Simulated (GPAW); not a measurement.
# Energy-loss spectra of Si2W at finite momentum

Wanted: the plasmon energy of Si2W and how it moves with q.

Calculated with GPAW 26.7.0; DFT, LDA, plane-wave PAW (GPAW data sets), scalar-relativistic, RPA, finite momentum transfer.

### 1. The starting structure

It takes space group I4/mmm (No. 139, tetragonal). The conventional cell has a = 3.214 Å, b = 3.214 Å, c = 7.830 Å, α = 90.00°, β = 90.00°, γ = 90.00°. Nearest to W lie 10 Si at 2.62 Å. Nearest to Si lie 5 Si at 2.59 to 2.63 Å and 5 W at 2.62 Å. Farther neighbours are not listed.

### 2. Ground state

The self-consistent density comes first; it also tells whether there is a gap, which decides the occupations and the need for a Drude term.

This step: DFT, LDA, plane-wave PAW (GPAW data sets), scalar-relativistic, ground state (GPAW 26.7.0).

File gs.py:

```python
from ase import Atoms
from ase.dft.bandgap import bandgap
from gpaw import GPAW, PW, FermiDirac

atoms = Atoms(['W', 'Si', 'Si'],
              cell=[[-1.606900000000, 1.606900000000, 3.914950000000],
                    [1.606900000000, -1.606900000000, 3.914950000000],
                    [1.606900000000, 1.606900000000, -3.914950000000]],
              scaled_positions=[[0.000000000000, 0.000000000000, 0.000000000000],
                                [0.665300000000, 0.665300000000, 0.000000000000],
                                [0.334700000000, 0.334700000000, 0.000000000000]],
              pbc=[True, True, True])
atoms.calc = GPAW(mode=PW(500), xc='LDA', kpts={'size': (10, 10, 10), 'gamma': True},
                  occupations=FermiDirac(0.05), maxiter=150, txt='gs.txt')
print('energy (eV)', atoms.get_potential_energy())
print('Fermi level (eV)', atoms.calc.get_fermi_level())
print('valence electrons', atoms.calc.get_number_of_electrons())
print('gap (eV)', bandgap(atoms.calc, output=None)[0])
print('direct gap (eV)', bandgap(atoms.calc, direct=True, output=None)[0])
atoms.calc.write('gs.gpw')
```

On the command line:

```console
$ OMP_NUM_THREADS=1 python gs.py
```

Numbers of over 12 decimals in the logs are rounded to 6 here.

The program printed:

```text
__  _  _
 | _ |_)|_||  |
 |__||  | ||/\| - 26.7.0

Versions:
  Python: 3.12.14
  ASE:    3.29.0
  Numpy:  2.5.5
  Scipy:  1.18.1
  Libxc:  7.0.0

Input parameters:
  mode=PW(ecut=500.0),
  kpts=MonkhorstPack(size=(10, 10, 10), gamma=True),
  maxiter=150,
  occupations=Occupations(name='fermi-dirac', width=0.05, fixmagmom=False),
  xc=XC(name='LDA')

Diagonalizing LCAO Hamiltonian
Converting LCAO to pw mode

       Si

[...]
|          0 |       -61.201 |     2.000 |
|        ... |               |           |
|          2 |       -25.694 |     2.000 |
|          3 |       -25.694 |     2.000 |
[...]
|         16 |        18.073 |     0.000 |
|         17 |        21.018 |     0.000 |

No gap
No difference between direct/indirect transitions

--- standard output ---
energy (eV) -25.956053
Fermi level (eV) 12.400079
valence electrons 22.0
gap (eV) 0.0
direct gap (eV) 0.0
[key lines of the parts left out:]
Converged in 8 steps
Free energy:     -25.957780
dipole moment: (-12.962619, -12.962619, 2.448846)  # |e|*Ang
```

Wall time 47 s (1 thread of Arm Neoverse V1, shared host); peak memory 0.19 GiB.

This step gave:

- energy: -25.96 eV
- Fermi energy: 12.40 eV
- electrons: 22

There are states at the Fermi level within the smearing, so the occupations stay smeared.

### 3. Bands for the response

The response needs many more empty bands than the density does.

This step: DFT, LDA, plane-wave PAW (GPAW data sets), scalar-relativistic, bands at fixed density (GPAW 26.7.0).

File nscf.py:

```python
from ase.dft.bandgap import bandgap
from gpaw import GPAW, FermiDirac

calc = GPAW('gs.gpw').fixed_density(kpts={'size': (13, 13, 13), 'gamma': True}, nbands=49, convergence={'bands': 43},
                                    occupations=FermiDirac(0.05), txt='nscf.txt')
print('gap (eV)', bandgap(calc, output=None)[0])
print('direct gap (eV)', bandgap(calc, direct=True, output=None)[0])
print('top band over the Fermi level (eV)', min(calc.get_eigenvalues(kpt=k)[42] for k in range(len(calc.get_ibz_k_points()))) - calc.get_fermi_level())
calc.write('full.gpw', mode='all')
```

On the command line:

```console
$ OMP_NUM_THREADS=1 python nscf.py
```

The program printed:

```text
Diagonalizing LCAO Hamiltonian
Converting LCAO to pw mode
convergence criteria:
- Maximum integral of absolute [eigenst]ate change: 4e-08 eV^2 / valence electron
maximum number of iterations: 150

SCF iterations
|iter     |      energy | eigst |  dens |
|iter:   1||             | +3.56 |       |
|iter:   2||             | +2.25 |       |
|iter:   3||             | +1.23 |       |
[...]
|iter:  10||             | -6.22 |       |
|iter:  11||             | -7.01 |       |
|iter:  12||             | -7.59c|       |
SCF steps: 12
  __  _  _
 | _ |_)|_||  |
 |__||  | ||/\| - 26.7.0

Versions:
  Python: 3.12.14
  ASE:    3.29.0
  Numpy:  2.5.5
  Scipy:  1.18.1
  Libxc:  7.0.0

Input parameters:
  mode=PW(ecut=500.0),
  convergence={'bands': 43},
  gpts=array([24, 24, 24]),
  kpts=MonkhorstPack(size=(13, 13, 13), gamma=True),
  maxiter=150,
  nbands=49,
  occupations=Occupations(name='fermi-dirac', width=0.05, fixmagmom=False),
  parallel={},
  xc=XC(name='LDA')

--- standard output ---
gap (eV) 0.0
direct gap (eV) 0.0
top band over the Fermi level (eV) 34.560753
```

Run time: 5.1 min. Hardware: 1 thread; peak memory 0.37 GiB.

### 4. Loss at finite momentum

The inverse dielectric function at finite momentum is what electrons and inelastic X-rays measure.

This step: DFT, LDA, plane-wave PAW (GPAW data sets), scalar-relativistic, RPA, finite momentum transfer (GPAW 26.7.0).

File eels.py:

```python
import numpy as np
from gpaw.response.df import DielectricFunction

df = DielectricFunction('full.gpw', frequencies={'type': 'nonlinear', 'domega0': 0.03, 'omega2': 8},
                        ecut=50,
                        eta=0.15,
                        nbands=43,
                        txt='df.txt')
for i, q_c in enumerate([[0.0769230769, 0.0000000000, 0.0000000000], [0.1538461538, 0.0000000000, 0.0000000000], [0.2307692308, 0.0000000000, 0.0000000000], [0.3076923077, 0.0000000000, 0.0000000000], [0.3846153846, 0.0000000000, 0.0000000000]]):
    df.get_eels_spectrum(xc='RPA', q_c=np.array(q_c), filename=f'eels_{i}.csv')
```

On the command line:

```console
$ OMP_NUM_THREADS=1 python eels.py
```

The program printed:

```text
Using integrator: PointIntegrator
NonLinearFrequencyDescriptor(from 0.000 to 114.687 eV, 552 points)
Nonperiodic BCs:  [False False False]
Using integrator: PointIntegrator
NonLinearFrequencyDescriptor(from 0.000 to 114.687 eV, 552 points)
Nonperiodic BCs:  [False False False]
Using integrator: PointIntegrator

Calculating chi0 body with:
    Ground state adapter containing:
    Number of spins: 1
    Number of kpoints: 2197
    Number of irreducible kpoints: 196
    Number of completely occupied states: 9
    Number of partially occupied states: 12

    Linear response parametrization:
    q_c: [0.0769230769, 0.0, 0.0]
    Number of frequency points: 552
    Planewave cutoff: 50.0
    Number of bands: 43
    Number of planewaves: 33
    Broadening (eta): 0.15

Integrating chi0 body.

Symmetries of q_c:
    Direct symmetries (Uq -> q): 2
    Indirect symmetries (TUq -> q): 0
In total 2 allowed symmetries.

1183 groups of equivalent kpoints. 46.153846% reduction.

Integral kind: spectral function
```

Elapsed: 11 min, on 1 thread; peak memory 0.27 GiB.

Read-outs, printed or worked out from the files:

| Item | Value |
| --- | --- |
| centre of weight of the strongest loss peak in the window | 22.24 eV |

The momentum lies along (0.00, 0.93, 0.38); shown as far as the bands summed reach, 34 eV; sum at mesh points, not converged in k. Loss function −Im 1/ε(q,E) against energy loss; read off at these points:

```csv
energy loss (eV),q = 0.16 Å⁻¹,q = 0.33 Å⁻¹,q = 0.49 Å⁻¹,q = 0.65 Å⁻¹,q = 0.81 Å⁻¹
0.0,0,0,0,0,0
1.0,0.0263,0.0113,0.00558,0.00407,0.00332
2.0,0.0137,0.0161,0.0150,0.0102,0.00914
3.0,0.0264,0.0209,0.0220,0.0229,0.0221
4.0,0.0320,0.0361,0.0364,0.0369,0.0416
5.0,0.0381,0.0408,0.0475,0.0509,0.0544
6.0,0.0451,0.0476,0.0522,0.0640,0.0720
7.0,0.0459,0.0527,0.0602,0.0681,0.0809
8.0,0.0577,0.0635,0.0750,0.0861,0.0986
9.0,0.0725,0.0784,0.0891,0.103,0.109
10.0,0.0819,0.0878,0.104,0.119,0.135
11.0,0.0975,0.111,0.123,0.143,0.157
12.0,0.120,0.130,0.144,0.168,0.192
13.0,0.151,0.156,0.179,0.195,0.209
14.0,0.169,0.182,0.194,0.213,0.239
15.0,0.188,0.204,0.223,0.257,0.280
16.0,0.240,0.245,0.275,0.292,0.316
17.0,0.319,0.338,0.345,0.342,0.360
18.0,0.460,0.464,0.478,0.517,0.540
19.0,0.864,0.816,0.786,0.763,0.750
20.0,1.73,1.54,1.37,1.21,1.08
21.0,3.98,3.33,2.79,2.18,1.74
22.0,6.79,6.29,5.02,3.79,2.78
22.3,7.31,6.47,5.66,4.25,3.03
22.7,6.26,5.95,5.31,4.61,3.29
23.0,5.24,5.30,5.02,4.33,3.36
24.0,2.72,3.11,3.34,3.36,3.12
25.0,1.29,1.53,1.97,2.31,2.47
26.0,0.814,0.985,1.31,1.67,1.93
27.0,0.572,0.686,0.851,1.14,1.54
28.0,0.456,0.506,0.592,0.799,1.21
29.0,0.352,0.376,0.449,0.576,0.829
30.0,0.270,0.299,0.341,0.417,0.581
31.0,0.220,0.247,0.281,0.346,0.448
32.0,0.183,0.198,0.230,0.275,0.357
33.0,0.174,0.186,0.206,0.235,0.283
34.0,0.153,0.164,0.180,0.196,0.227
```

The loss function −Im 1/ε(q,E) (q = 0.16 Å⁻¹) has its highest peak at 22.3 eV.

### 5. What came out

- centre of weight of the strongest loss peak in the window (loss at finite momentum, q = 0.16 per Å): 22.2 eV

In words: At q = 0.16 Å⁻¹ the loss function has distinct maxima near 22.3 eV. Loss at finite momentum: the centre of weight of the main loss peak, taken over the points above half height, moves from 22.2 eV at q = 0.16 Å⁻¹ to 23.4 eV at 0.81 Å⁻¹. Heights and fine structure depend on the k-mesh and the broadening typed. Spin-orbit coupling is left out although heavy atoms are present. The window ends at 34 eV, and stronger loss can lie above it. 

[Machine, clock and banner lines and Python warnings are left out of the logs.]

[Logs are printed without paths, hosts, clocks, repeated set-up lines and the standing remarks that a program may print on its own settings, such as how far it seeks lower states.]

[Hosts, paths, dates, database ids (printed as entryN), source tags and the programs' standing remarks are cut or masked in the printed files.]
